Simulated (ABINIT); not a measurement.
# Beyond one shot: MgTe (F-43m), part 3 of 3

Aim: iterate the self-energy on MgTe (F-43m) and follow the gap from cycle to cycle.

ABINIT 10.8.3; LDA and many-body steps on it, plane waves. Known limits of the many-body steps: not at the basis limit; no spin-orbit coupling.

So far. Step 11 (evGW, cycle 1): Against G0W0 in ABINIT (4×4×4 mesh, 61 bands, screening to 106.1 eV, Godby-Needs plasmon pole), the gap moves by +0.418 eV. Step 14 (evGW, cycle 2): Against the cycle before, the gap moves by +0.030 eV.

### Step 16. Screening, 4×4×4 mesh, 61 bands, screening to 106.1 eV

This step: RPA screening on LDA from quasiparticle energies, plane waves, norm-conserving pseudopotentials.

run.abi reads:

```
acell 3*1.0 Angstrom
rprim 
  0.000000000000 3.231998823900 3.231998823900
  3.231998823900 0.000000000000 3.231998823900
  3.231998823900 3.231998823900 0.000000000000
ntypat 2
znucl 12 52
natom 2
typat 1 2
xred 
  0.000000000000 0.000000000000 0.000000000000
  0.750000000000 0.750000000000 0.750000000000
pp_dirpath "pseudos"
pseudos "Mg.upf, Te.upf"
ecut 39
ngkpt 4 4 4
nshiftk 1
shiftk 0 0 0
kptopt 1
chksymbreak 0
istwfk *1
occopt 1
irdwfk 1
optdriver 3
nband 61
ecuteps 3.9
inclvkb 2
awtr 1
symchi 1
irdqps 1
gwcalctyp 10
nqptdm 7
qptdm 
  0.2500000000 0.0000000000 0.0000000000
  0.5000000000 0.0000000000 0.0000000000
  0.2500000000 0.2500000000 0.0000000000
  0.5000000000 0.2500000000 0.0000000000
  -0.2500000000 0.2500000000 0.0000000000
  0.5000000000 0.5000000000 0.0000000000
  -0.2500000000 0.5000000000 0.2500000000
indata_prefix "in"
outdata_prefix "out"
tmpdata_prefix "tmp"
```

mrgscr.stdin reads:

```
2
merged
q0_SCR
out_SCR
1
```

Run with:

```sh
$ OMP_NUM_THREADS=1 mpirun -n 8 abinit run.abi > log; mrgscr < mrgscr.stdin
```

Numbers of over 12 decimals in the logs are rounded to 6 here.

Output:

```text
.Version 10.8.3 of ABINIT. v10.8.2 released Aug 2026.

 Symmetries : space group F-4 3 m (#216); Bravais cF (face-center cubic)
[... echo of the input left out ...]
== DATASET  1 ==================================================================
-   mpi_nproc: 8, omp_nthreads: 1 (-1 if OMP is not activated)

--- !DatasetInfo
iteration_state: {dtset: 1, }
dimensions: {natom: 2, nkpt: 8, mband: 61, nsppol: 1, nspinor: 1, nspden: 1, mpw: 5346, }
cutoff_energies: {ecut:  39.0, pawecutdg:  -1.0, }
[...]
q-point number  1        q = ( 0.250000, 0.000000, 0.000000) [r.l.u.]
--------------------------------------------------------------------------------
[... chi0 elements left out ...]
  Average fulfillment of the sum rule on Im[epsilon] for q-point    2 :     45.08  [%]

--------------------------------------------------------------------------------
  q-point number  2        q = ( 0.500000, 0.000000, 0.000000) [r.l.u.]
--------------------------------------------------------------------------------
[... chi0 elements left out ...]
  Average fulfillment of the sum rule on Im[epsilon] for q-point    3 :     39.72  [%]

 [... 5 further q-points ...]
```

The job ended after 10 s (8 MPI ranks of Arm Neoverse V1, shared host; peak memory 1.4 GiB; 81 s of CPU time).

Numbers from this step:

```
plasma frequency                    : 26.35 eV
plane waves in the screening matrix : 169
```

This screening reads the quasiparticle levels of the cycle before.

### Step 17. evGW, cycle 3

This step: evGW on LDA, plane waves, norm-conserving pseudopotentials.

Edit run.abi of step 16 so:

```diff
@@ -23,12 +23,10 @@
 irdwfk 1
-optdriver 3
+optdriver 4
 nband 61
-ecuteps 3.9
-inclvkb 2
-awtr 1
-symchi 1
-irdqps 1
 gwcalctyp 10
-nqptdm 7
-qptdm 
+ecutsigx 39
+symsigma 1
+nkptgw 8
+kptgw 
+  0.0000000000 0.0000000000 0.0000000000
   0.2500000000 0.0000000000 0.0000000000
@@ -40,2 +38,15 @@
   -0.2500000000 0.5000000000 0.2500000000
+bdgw 
+  15 24
+  15 24
+  15 24
+  15 24
+  15 24
+  15 24
+  15 24
+  15 24
+ecuteps 3.9
+irdscr 1
+ppmodel 1
+irdqps 1
 indata_prefix "in"
```

Run with:

```sh
$ OMP_NUM_THREADS=1 mpirun -n 8 abinit run.abi > log
```

Output:

```text
.Version 10.8.3 of ABINIT. v10.8.2 released Aug 2026.

 Symmetries : space group F-4 3 m (#216); Bravais cF (face-center cubic)
[... echo of the input left out ...]
== DATASET  1 ==================================================================
-   mpi_nproc: 8, omp_nthreads: 1 (-1 if OMP is not activated)

--- !DatasetInfo
iteration_state: {dtset: 1, }
dimensions: {natom: 2, nkpt: 8, mband: 61, nsppol: 1, nspinor: 1, nspden: 1, mpw: 5346, }
cutoff_energies: {ecut:  39.0, pawecutdg:  -1.0, }
[...]
.  kptgw no:  3; Maximum DeltaE = (   0.002   0.000) for band index:  9
[...]
.  kptgw no:  7; Maximum DeltaE = (   0.001  -0.000) for band index:  9
.  kptgw no:  8; Maximum DeltaE = (   0.002  -0.000) for band index:  9

== END DATASET(S) ==============================================================
================================================================================

 -outvars: echo values of variables after computation  --------
           etotal      0.0000000000E+00
            nband          61
             nkpt           8
          spgroup         216
 [... the other variables as echoed above ...]

 Calculation completed.
```

Wall time 31 s (8 MPI ranks); peak memory 2.7 GiB.

This step gave:

```yaml
quasiparticle_gap_on_the_mesh: 3.855 eV
gap_of_the_density_functional_on_the_mesh: 2.179 eV
k_of_the_valence_top: 0, 0, 0
k_of_the_conduction_bottom: 0, 0, 0
least_direct_quasiparticle_gap_on_the_computed_points: 3.855 eV
```

Against the cycle before, the gap moves by +0.003 eV.

### Step 18. The runs together

Times are wall times on 8 MPI ranks of Arm Neoverse V1, shared host, good to a factor of about two. A run's time includes the screening step that it read.

```
           run   mesh  bands  screening cutoff (eV)  DFT gap (eV)  gap on the mesh (eV)  direct (eV)  ε∞ used  time
          G0W0  4×4×4     61                  106.1         2.179                 3.404        3.404     6.58  15 s
evGW0, cycle 1  4×4×4     61                  106.1         2.179                 3.700        3.700     6.58  42 s
evGW0, cycle 2  4×4×4     61                  106.1         2.179                 3.568        3.568     6.58  43 s
evGW0, cycle 3  4×4×4     61                  106.1         2.179                 3.579        3.579     6.58  43 s
evGW0, cycle 4  4×4×4     61                  106.1         2.179                 3.578        3.578     6.58  43 s
 evGW, cycle 1  4×4×4     61                  106.1         2.179                 3.822        3.822     5.33  45 s
 evGW, cycle 2  4×4×4     61                  106.1         2.179                 3.852        3.852     5.14  45 s
 evGW, cycle 3  4×4×4     61                  106.1         2.179                 3.855        3.855     5.12  45 s
```

### Step 19. What came out

```
G0W0           : 3.404 eV
evGW0, cycle 1 : 3.700 eV
evGW0, cycle 2 : 3.568 eV
evGW0, cycle 3 : 3.579 eV
evGW0, cycle 4 : 3.578 eV
evGW, cycle 1  : 3.822 eV
evGW, cycle 2  : 3.852 eV
evGW, cycle 3  : 3.855 eV
known limits   : not at the basis limit; no spin-orbit coupling
```

Only the bands that the input lists are updated; the others, empty or deep, keep the functional's energies or take a rigid shift. The evGW loop starts from the last levels of evGW0, so its cycles and time come on top of those. evGW0 ends at 3.58 eV, +0.17 eV from G0W0, after 4 cycles that took 2.1 min beside the first screening; the last moved the gap by 0.001 eV. evGW ends at 3.85 eV, +0.45 eV from G0W0, after 3 cycles that took 2.3 min beside the first screening; the last moved the gap by 0.003 eV. The first cycle of evGW0 takes the full correction, without the factor Z, so it overshoots the one-shot value. Bands and cutoff are finite, so the gap is not at the basis limit. The miss can reach some tenths of an eV and take either sign; the mesh is an error of its own. In the updated screening the q = 0 part is built from Kohn-Sham bands under a rigid shift, the other q from the quasiparticle levels. The many-body steps are scalar-relativistic: spin-orbit coupling is not in them.

[Paths, hosts, dates, memory and timing lines, banners, echoed tables and standing remarks are left out of the program output.]

[Logs are printed without paths, hosts, clocks, repeated set-up lines and the standing remarks that a program may print on its own settings, such as how far it seeks lower states.]

[Runs of the session that timed out or met a known fault of the program may be left out.]

[Hosts, paths, dates, database ids (printed as entryN), source tags and the programs' standing remarks are cut or masked in the printed files.]

[G0W0 gaps are taken among the corrected bands and points alone; a level outside them can change the order at an edge.]

[Where the unnamed code stands beside ABINIT at settings called matched, ABINIT's density can come from a denser mesh and the files from another edition; pairs whose starting gaps differed by over 0.03 eV were left out, so agreement reads better than it is.]
